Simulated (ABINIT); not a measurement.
# LiBr (Fm-3m): a self-consistent loop beyond G0W0, cycle by cycle, part 2 of 4

Aim: iterate the self-energy on LiBr (Fm-3m) and follow the gap from cycle to cycle.

ABINIT 10.8.3; PBE and many-body steps on it, plane waves. Known limits of the many-body steps: not at the basis limit; no spin-orbit coupling; coarse k mesh.

So far. Step 4 (G0W0): The gap on the mesh goes from 4.94 eV to 6.87 eV, a correction of +1.93 eV. Step 5 (Self-consistent COHSEX, cycle 1): Against G0W0 in ABINIT (4×4×4 mesh, 36 bands, screening to 108.8 eV, Godby-Needs plasmon pole), the gap moves by +1.105 eV.

### Step 6. Screening, 4×4×4 mesh, 36 bands, screening to 108.8 eV

This step: RPA screening on PBE, plane waves, norm-conserving pseudopotentials.

run.abi

```
acell 3*1.0 Angstrom
rprim 
  0.000000000000 2.750650000000 2.750650000000
  2.750650000000 0.000000000000 2.750650000000
  2.750650000000 2.750650000000 0.000000000000
ntypat 2
znucl 3 35
natom 2
typat 1 2
xred 
  0.000000000000 0.000000000000 0.000000000000
  0.500000000000 0.500000000000 0.500000000000
pp_dirpath "pseudos"
pseudos "Li.upf, Br.upf"
ecut 33
ngkpt 4 4 4
nshiftk 1
shiftk 0 0 0
kptopt 1
chksymbreak 0
istwfk *1
occopt 1
irdwfk 1
optdriver 3
nband 36
ecuteps 4
inclvkb 2
awtr 1
symchi 1
gwcalctyp 27
nfreqre 1
nfreqim 0
mbpt_sciss 3.265 eV
nqptdm 1
qptdm 
  0 0 0
indata_prefix "in"
outdata_prefix "out"
tmpdata_prefix "tmp"
```

The run is started by

```sh
OMP_NUM_THREADS=1 mpirun -n 4 abinit run.abi > log
```

What it wrote:

```text
.Version 10.8.3 of ABINIT. v10.8.2 released Aug 2026.

 Symmetries : space group Fm -3 m (#225); Bravais cF (face-center cubic)
[... echo of the input left out ...]
== DATASET  1 ==================================================================
-   mpi_nproc: 4, omp_nthreads: 1 (-1 if OMP is not activated)

--- !DatasetInfo
iteration_state: {dtset: 1, }
dimensions: {natom: 2, nkpt: 8, mband: 36, nsppol: 1, nspinor: 1, nspden: 1, mpw: 2637, }
cutoff_energies: {ecut:  33.0, pawecutdg:  -1.0, }
electrons: {nelect:   1.00000000E+01, charge:   0.00000000E+00, occopt:   1.00000000E+00, tsmear:   1.00000000E-02, }

 SCREENING: Calculation of the susceptibility and dielectric matrices

 Based on a program developped by R.W. Godby, V. Olevano, G. Onida, and L. Reining.
 Incorporated in ABINIT by V. Olevano, G.-M. Rignanese, and M. Torrent.
.Using double precision arithmetic ; gwpc =  8

[... cell and pseudopotentials left out ...]
--------------------------------------------------------------------------------

 ==== K-mesh for the wavefunctions ====
 Number of points in the irreducible wedge :     8
[... list of points left out ...]
 Together with 48 symmetry operations and time-reversal symmetry
 yields    64 points in the full Brillouin Zone.

 ==== Q-mesh for the screening function ====
 Number of points in the irreducible wedge :     8
[... list of points left out ...]
 Together with 48 symmetry operations and time-reversal symmetry
 yields    64 points in the full Brillouin Zone.

 setmesh: FFT mesh size selected  =    25x   25x   25
          total number of points  =        15625

 vcoul_init : cutoff-mode = AUXILIARY_FUNCTION
 q-points for optical limit:   1
     1)      0.000010    0.000020    0.000030

 Dielectric matrix will be calculated only for some
 selected q points provided by the user through the input variables
 nqptdm and qptdm

- screening: taking advantage of time-reversal symmetry
- Maximum band index for partially occupied states nbvw = 5
- Remaining bands to be divided among processors   nbcw = 31
- Number of bands treated by each node ~7

 rdqps: reading QP wavefunctions of the previous step
        looking for file in_QPS
 file not found, 1st iteration initialized with KS eigenelements

 screening : performing a first self-consistency
 update of the energies in W by a scissor operator
 applying a scissor operator of [eV] :   3.265

 Number of electrons calculated from density =   10.0000; Expected =   10.0000
 average of density, n =  0.035601
 r_s =    1.8857
 omega_plasma =   18.2008 [eV]

 calculating chi0 at frequencies [eV] :
  1    0.000000E+00    0.000000E+00

--------------------------------------------------------------------------------
  q-point number  1        q = ( 0.000000, 0.000000, 0.000000) [r.l.u.]
--------------------------------------------------------------------------------
[... chi0 elements left out ...]
 For q-point:  0.000010 0.000020 0.000030
  dielectric constant =   2.7261
  dielectric constant without local fields =   3.1129

  Average fulfillment of the sum rule on Im[epsilon] for q-point    1 :     70.77  [%]
[... wings left out ...]
== END DATASET(S) ==============================================================
================================================================================

 -outvars: echo values of variables after computation  --------
           etotal      0.0000000000E+00
            nband          36
             nkpt           8
          spgroup         225
 [... the other variables as echoed above ...]

 Calculation completed.
```

The job ended after 2.1 s (4 MPI ranks of Arm Neoverse V1, shared host; peak memory 0.11 GiB; 8.3 s of CPU time).

This step gave:

| Property | Result |
| --- | --- |
| ε∞ with local fields, on this mesh, along the program's q direction | 2.726 |
| the same without local fields | 3.113 |
| plasma frequency | 18.20 eV |
| plane waves in the screening matrix | 113 |

This screening uses the functional's bands under a rigid shift, the mean opening of the cycle before.

### Step 7. Screening, 4×4×4 mesh, 36 bands, screening to 108.8 eV

This step: RPA screening on PBE from quasiparticle energies and orbitals, plane waves, norm-conserving pseudopotentials.

Edit run.abi of step 6 so:

```diff
@@ -32,6 +32,12 @@
 nfreqim 0
-mbpt_sciss 3.265 eV
-nqptdm 1
+irdqps 1
+nqptdm 7
 qptdm 
-  0 0 0
+  0.2500000000 0.0000000000 0.0000000000
+  0.5000000000 0.0000000000 0.0000000000
+  0.2500000000 0.2500000000 0.0000000000
+  0.5000000000 0.2500000000 0.0000000000
+  -0.2500000000 0.2500000000 0.0000000000
+  0.5000000000 0.5000000000 0.0000000000
+  -0.2500000000 0.5000000000 0.2500000000
 indata_prefix "in"
```

mrgscr.stdin

```
2
merged
q0_SCR
out_SCR
1
```

The run is started by

```sh
OMP_NUM_THREADS=1 mpirun -n 4 abinit run.abi > log; mrgscr < mrgscr.stdin
```

What it wrote:

```text
.Version 10.8.3 of ABINIT. v10.8.2 released Aug 2026.

 Symmetries : space group Fm -3 m (#225); Bravais cF (face-center cubic)
[... echo of the input left out ...]
== DATASET  1 ==================================================================
-   mpi_nproc: 4, omp_nthreads: 1 (-1 if OMP is not activated)

--- !DatasetInfo
iteration_state: {dtset: 1, }
dimensions: {natom: 2, nkpt: 8, mband: 36, nsppol: 1, nspinor: 1, nspden: 1, mpw: 2637, }
cutoff_energies: {ecut:  33.0, pawecutdg:  -1.0, }
[...]
q-point number  1        q = ( 0.250000, 0.000000, 0.000000) [r.l.u.]
--------------------------------------------------------------------------------
[... chi0 elements left out ...]
  Average fulfillment of the sum rule on Im[epsilon] for q-point    2 :    101.08  [%]

--------------------------------------------------------------------------------
  q-point number  2        q = ( 0.500000, 0.000000, 0.000000) [r.l.u.]
--------------------------------------------------------------------------------
[... chi0 elements left out ...]
  Average fulfillment of the sum rule on Im[epsilon] for q-point    3 :     89.41  [%]

 [... 5 further q-points ...]
```

The job ended after 3.2 s (4 MPI ranks; peak memory 0.44 GiB; 12 s of CPU time).

This step gave:

* plasma frequency: 18.20 eV
* plane waves in the screening matrix: 113

This screening reads the quasiparticle levels of the cycle before.

### Step 8. Self-consistent COHSEX, cycle 2

The corrected levels of the last cycle go back in.

This step: self-consistent COHSEX on PBE, plane waves, norm-conserving pseudopotentials.

Edit run.abi of step 7 so:

```diff
@@ -23,14 +23,10 @@
 irdwfk 1
-optdriver 3
+optdriver 4
 nband 36
-ecuteps 4
-inclvkb 2
-awtr 1
-symchi 1
 gwcalctyp 27
-nfreqre 1
-nfreqim 0
-irdqps 1
-nqptdm 7
-qptdm 
+ecutsigx 33
+symsigma 0
+nkptgw 8
+kptgw 
+  0.0000000000 0.0000000000 0.0000000000
   0.2500000000 0.0000000000 0.0000000000
@@ -42,2 +38,15 @@
   -0.2500000000 0.5000000000 0.2500000000
+bdgw 
+  1 15
+  1 15
+  1 15
+  1 15
+  1 15
+  1 15
+  1 15
+  1 15
+ecuteps 4
+irdscr 1
+irdqps 1
+rhoqpmix 0.3
 indata_prefix "in"
```

The run is started by

```sh
OMP_NUM_THREADS=1 mpirun -n 4 abinit run.abi > log
```

What it wrote:

```text
.Version 10.8.3 of ABINIT. v10.8.2 released Aug 2026.

 Symmetries : space group Fm -3 m (#225); Bravais cF (face-center cubic)
[... echo of the input left out ...]
== DATASET  1 ==================================================================
-   mpi_nproc: 4, omp_nthreads: 1 (-1 if OMP is not activated)

--- !DatasetInfo
iteration_state: {dtset: 1, }
dimensions: {natom: 2, nkpt: 8, mband: 36, nsppol: 1, nspinor: 1, nspden: 1, mpw: 2637, }
cutoff_energies: {ecut:  33.0, pawecutdg:  -1.0, }
[...]
.  kptgw no:  3; Maximum DeltaE = (   0.670  -0.000) for band index: 15
[...]
.  kptgw no:  7; Maximum DeltaE = (   0.692   0.000) for band index: 14
.  kptgw no:  8; Maximum DeltaE = (   0.683   0.000) for band index: 12

== END DATASET(S) ==============================================================
================================================================================

 -outvars: echo values of variables after computation  --------
           etotal      0.0000000000E+00
            nband          36
             nkpt           8
          spgroup         225
 [... the other variables as echoed above ...]

 Calculation completed.
```

Run time: 18 s. Hardware: 4 MPI ranks; peak memory 1 GiB; 73 s of CPU time.

Numbers from this step:

- quasiparticle gap on the mesh: 8.631 eV
- gap of the density functional on the mesh: 4.938 eV
- k of the valence top: 0, 0, 0
- k of the conduction bottom: 0, 0, 0
- least direct quasiparticle gap on the computed points: 8.631 eV

Against the cycle before, the gap moves by +0.658 eV.

### Step 9. Screening, 4×4×4 mesh, 36 bands, screening to 108.8 eV

This step: RPA screening on PBE, plane waves, norm-conserving pseudopotentials.

run.abi

```
acell 3*1.0 Angstrom
rprim 
  0.000000000000 2.750650000000 2.750650000000
  2.750650000000 0.000000000000 2.750650000000
  2.750650000000 2.750650000000 0.000000000000
ntypat 2
znucl 3 35
natom 2
typat 1 2
xred 
  0.000000000000 0.000000000000 0.000000000000
  0.500000000000 0.500000000000 0.500000000000
pp_dirpath "pseudos"
pseudos "Li.upf, Br.upf"
ecut 33
ngkpt 4 4 4
nshiftk 1
shiftk 0 0 0
kptopt 1
chksymbreak 0
istwfk *1
occopt 1
irdwfk 1
optdriver 3
nband 36
ecuteps 4
inclvkb 2
awtr 1
symchi 1
gwcalctyp 27
nfreqre 1
nfreqim 0
mbpt_sciss 3.924 eV
nqptdm 1
qptdm 
  0 0 0
indata_prefix "in"
outdata_prefix "out"
tmpdata_prefix "tmp"
```

What it wrote:

```text
.Version 10.8.3 of ABINIT. v10.8.2 released Aug 2026.

 Symmetries : space group Fm -3 m (#225); Bravais cF (face-center cubic)
[... echo of the input left out ...]
== DATASET  1 ==================================================================
-   mpi_nproc: 4, omp_nthreads: 1 (-1 if OMP is not activated)

--- !DatasetInfo
iteration_state: {dtset: 1, }
dimensions: {natom: 2, nkpt: 8, mband: 36, nsppol: 1, nspinor: 1, nspden: 1, mpw: 2637, }
cutoff_energies: {ecut:  33.0, pawecutdg:  -1.0, }
[...]
[... chi0 elements left out ...]
 For q-point:  0.000010 0.000020 0.000030
  dielectric constant =   2.6427
  dielectric constant without local fields =   3.0008

  Average fulfillment of the sum rule on Im[epsilon] for q-point    1 :     72.34  [%]
[... wings left out ...]
== END DATASET(S) ==============================================================
================================================================================

 -outvars: echo values of variables after computation  --------
           etotal      0.0000000000E+00
            nband          36
             nkpt           8
          spgroup         225
 [... the other variables as echoed above ...]

 Calculation completed.
```

It took 2.1 s on 4 MPI ranks; peak memory 0.11 GiB.

Numbers from this step:

```
ε∞ with local fields, on this mesh, along the program's q direction : 2.643
the same without local fields                                       : 3.001
plasma frequency                                                    : 18.20 eV
plane waves in the screening matrix                                 : 113
```

This screening uses the functional's bands under a rigid shift, the mean opening of the cycle before.

### Step 10. Screening, 4×4×4 mesh, 36 bands, screening to 108.8 eV

This step: RPA screening on PBE from quasiparticle energies and orbitals, plane waves, norm-conserving pseudopotentials.

Edit run.abi of step 9 so:

```diff
@@ -32,6 +32,12 @@
 nfreqim 0
-mbpt_sciss 3.924 eV
-nqptdm 1
+irdqps 1
+nqptdm 7
 qptdm 
-  0 0 0
+  0.2500000000 0.0000000000 0.0000000000
+  0.5000000000 0.0000000000 0.0000000000
+  0.2500000000 0.2500000000 0.0000000000
+  0.5000000000 0.2500000000 0.0000000000
+  -0.2500000000 0.2500000000 0.0000000000
+  0.5000000000 0.5000000000 0.0000000000
+  -0.2500000000 0.5000000000 0.2500000000
 indata_prefix "in"
```

mrgscr.stdin is that of step 7.

The run is started by

```sh
OMP_NUM_THREADS=1 mpirun -n 4 abinit run.abi > log; mrgscr < mrgscr.stdin
```

What it wrote:

```text
.Version 10.8.3 of ABINIT. v10.8.2 released Aug 2026.

 Symmetries : space group Fm -3 m (#225); Bravais cF (face-center cubic)
[... echo of the input left out ...]
== DATASET  1 ==================================================================
-   mpi_nproc: 4, omp_nthreads: 1 (-1 if OMP is not activated)

--- !DatasetInfo
iteration_state: {dtset: 1, }
dimensions: {natom: 2, nkpt: 8, mband: 36, nsppol: 1, nspinor: 1, nspden: 1, mpw: 2637, }
cutoff_energies: {ecut:  33.0, pawecutdg:  -1.0, }
[...]
q-point number  1        q = ( 0.250000, 0.000000, 0.000000) [r.l.u.]
--------------------------------------------------------------------------------
[... chi0 elements left out ...]
  Average fulfillment of the sum rule on Im[epsilon] for q-point    2 :    103.81  [%]

--------------------------------------------------------------------------------
  q-point number  2        q = ( 0.500000, 0.000000, 0.000000) [r.l.u.]
--------------------------------------------------------------------------------
[... chi0 elements left out ...]
  Average fulfillment of the sum rule on Im[epsilon] for q-point    3 :     91.28  [%]

 [... 5 further q-points ...]
```

The job ended after 3.1 s (4 MPI ranks; peak memory 0.44 GiB).

This step gave:

```
plasma frequency                    : 18.20 eV
plane waves in the screening matrix : 113
```

This screening reads the quasiparticle levels of the cycle before.

### Step 11. Self-consistent COHSEX, cycle 3

This step: self-consistent COHSEX on PBE, plane waves, norm-conserving pseudopotentials.

Edit run.abi of step 10 so:

```diff
@@ -23,14 +23,10 @@
 irdwfk 1
-optdriver 3
+optdriver 4
 nband 36
-ecuteps 4
-inclvkb 2
-awtr 1
-symchi 1
 gwcalctyp 27
-nfreqre 1
-nfreqim 0
-irdqps 1
-nqptdm 7
-qptdm 
+ecutsigx 33
+symsigma 0
+nkptgw 8
+kptgw 
+  0.0000000000 0.0000000000 0.0000000000
   0.2500000000 0.0000000000 0.0000000000
@@ -42,2 +38,15 @@
   -0.2500000000 0.5000000000 0.2500000000
+bdgw 
+  1 15
+  1 15
+  1 15
+  1 15
+  1 15
+  1 15
+  1 15
+  1 15
+ecuteps 4
+irdscr 1
+irdqps 1
+rhoqpmix 0.3
 indata_prefix "in"
```

The run is started by

```sh
OMP_NUM_THREADS=1 mpirun -n 4 abinit run.abi > log
```

What it wrote:

```text
.Version 10.8.3 of ABINIT. v10.8.2 released Aug 2026.

 Symmetries : space group Fm -3 m (#225); Bravais cF (face-center cubic)
[... echo of the input left out ...]
== DATASET  1 ==================================================================
-   mpi_nproc: 4, omp_nthreads: 1 (-1 if OMP is not activated)

--- !DatasetInfo
iteration_state: {dtset: 1, }
dimensions: {natom: 2, nkpt: 8, mband: 36, nsppol: 1, nspinor: 1, nspden: 1, mpw: 2637, }
cutoff_energies: {ecut:  33.0, pawecutdg:  -1.0, }
[...]
.  kptgw no:  3; Maximum DeltaE = (  -0.135   0.000) for band index:  1
[...]
.  kptgw no:  7; Maximum DeltaE = (   0.141  -0.000) for band index: 12
.  kptgw no:  8; Maximum DeltaE = (   0.142   0.000) for band index: 13

== END DATASET(S) ==============================================================
================================================================================

 -outvars: echo values of variables after computation  --------
           etotal      0.0000000000E+00
            nband          36
             nkpt           8
          spgroup         225
 [... the other variables as echoed above ...]

 Calculation completed.
```

Wall time 19 s (4 MPI ranks); peak memory 1 GiB.

This step gave:

* quasiparticle gap on the mesh: 8.759 eV
* gap of the density functional on the mesh: 4.938 eV
* k of the valence top: 0, 0, 0
* k of the conduction bottom: 0, 0, 0
* least direct quasiparticle gap on the computed points: 8.759 eV

Against the cycle before, the gap moves by +0.128 eV.

### Step 12. Screening, 4×4×4 mesh, 36 bands, screening to 108.8 eV

This step: RPA screening on PBE, plane waves, norm-conserving pseudopotentials.

run.abi

```
acell 3*1.0 Angstrom
rprim 
  0.000000000000 2.750650000000 2.750650000000
  2.750650000000 0.000000000000 2.750650000000
  2.750650000000 2.750650000000 0.000000000000
ntypat 2
znucl 3 35
natom 2
typat 1 2
xred 
  0.000000000000 0.000000000000 0.000000000000
  0.500000000000 0.500000000000 0.500000000000
pp_dirpath "pseudos"
pseudos "Li.upf, Br.upf"
ecut 33
ngkpt 4 4 4
nshiftk 1
shiftk 0 0 0
kptopt 1
chksymbreak 0
istwfk *1
occopt 1
irdwfk 1
optdriver 3
nband 36
ecuteps 4
inclvkb 2
awtr 1
symchi 1
gwcalctyp 27
nfreqre 1
nfreqim 0
mbpt_sciss 4.046 eV
nqptdm 1
qptdm 
  0 0 0
indata_prefix "in"
outdata_prefix "out"
tmpdata_prefix "tmp"
```

What it wrote:

```text
.Version 10.8.3 of ABINIT. v10.8.2 released Aug 2026.

 Symmetries : space group Fm -3 m (#225); Bravais cF (face-center cubic)
[... echo of the input left out ...]
== DATASET  1 ==================================================================
-   mpi_nproc: 4, omp_nthreads: 1 (-1 if OMP is not activated)

--- !DatasetInfo
iteration_state: {dtset: 1, }
dimensions: {natom: 2, nkpt: 8, mband: 36, nsppol: 1, nspinor: 1, nspden: 1, mpw: 2637, }
cutoff_energies: {ecut:  33.0, pawecutdg:  -1.0, }
[...]
[... chi0 elements left out ...]
 For q-point:  0.000010 0.000020 0.000030
  dielectric constant =   2.6282
  dielectric constant without local fields =   2.9814

  Average fulfillment of the sum rule on Im[epsilon] for q-point    1 :     72.63  [%]
[... wings left out ...]
== END DATASET(S) ==============================================================
================================================================================

 -outvars: echo values of variables after computation  --------
           etotal      0.0000000000E+00
            nband          36
             nkpt           8
          spgroup         225
 [... the other variables as echoed above ...]

 Calculation completed.
```

Wall time 2.1 s (4 MPI ranks); peak memory 0.12 GiB.

This step gave:

```yaml
eps_infinity_with_local_fields_on_this_mesh_along_the_program_s_q_direction: 2.628
the_same_without_local_fields: 2.981
plasma_frequency: 18.20 eV
plane_waves_in_the_screening_matrix: 113
```

This screening uses the functional's bands under a rigid shift, the mean opening of the cycle before.

### Step 13. Screening, 4×4×4 mesh, 36 bands, screening to 108.8 eV

This step: RPA screening on PBE from quasiparticle energies and orbitals, plane waves, norm-conserving pseudopotentials.

Edit run.abi of step 12 so:

```diff
@@ -32,6 +32,12 @@
 nfreqim 0
-mbpt_sciss 4.046 eV
-nqptdm 1
+irdqps 1
+nqptdm 7
 qptdm 
-  0 0 0
+  0.2500000000 0.0000000000 0.0000000000
+  0.5000000000 0.0000000000 0.0000000000
+  0.2500000000 0.2500000000 0.0000000000
+  0.5000000000 0.2500000000 0.0000000000
+  -0.2500000000 0.2500000000 0.0000000000
+  0.5000000000 0.5000000000 0.0000000000
+  -0.2500000000 0.5000000000 0.2500000000
 indata_prefix "in"
```

mrgscr.stdin is that of step 10.

The run is started by

```sh
OMP_NUM_THREADS=1 mpirun -n 4 abinit run.abi > log; mrgscr < mrgscr.stdin
```

What it wrote:

```text
.Version 10.8.3 of ABINIT. v10.8.2 released Aug 2026.

 Symmetries : space group Fm -3 m (#225); Bravais cF (face-center cubic)
[... echo of the input left out ...]
== DATASET  1 ==================================================================
-   mpi_nproc: 4, omp_nthreads: 1 (-1 if OMP is not activated)

--- !DatasetInfo
iteration_state: {dtset: 1, }
dimensions: {natom: 2, nkpt: 8, mband: 36, nsppol: 1, nspinor: 1, nspden: 1, mpw: 2637, }
cutoff_energies: {ecut:  33.0, pawecutdg:  -1.0, }
[...]
q-point number  1        q = ( 0.250000, 0.000000, 0.000000) [r.l.u.]
--------------------------------------------------------------------------------
[... chi0 elements left out ...]
  Average fulfillment of the sum rule on Im[epsilon] for q-point    2 :    104.28  [%]

--------------------------------------------------------------------------------
  q-point number  2        q = ( 0.500000, 0.000000, 0.000000) [r.l.u.]
--------------------------------------------------------------------------------
[... chi0 elements left out ...]
  Average fulfillment of the sum rule on Im[epsilon] for q-point    3 :     91.61  [%]

 [... 5 further q-points ...]
```

The job ended after 3.2 s (4 MPI ranks; peak memory 0.44 GiB; 12 s of CPU time).

Numbers from this step:

- plasma frequency: 18.20 eV
- plane waves in the screening matrix: 113

This screening reads the quasiparticle levels of the cycle before.

(Continued in part 3 of 4.)

[Paths, hosts, dates, memory and timing lines, banners, echoed tables and standing remarks are left out of the program output.]

[Logs are printed without paths, hosts, clocks, repeated set-up lines and the standing remarks that a program may print on its own settings, such as how far it seeks lower states.]

[Runs of the session that timed out or met a known fault of the program may be left out.]

[Hosts, paths, dates, database ids (printed as entryN), source tags and the programs' standing remarks are cut or masked in the printed files.]

[G0W0 gaps are taken among the corrected bands and points alone; a level outside them can change the order at an edge.]

[Where the unnamed code stands beside ABINIT at settings called matched, ABINIT's density can come from a denser mesh and the files from another edition; pairs whose starting gaps differed by over 0.03 eV were left out, so agreement reads better than it is.]
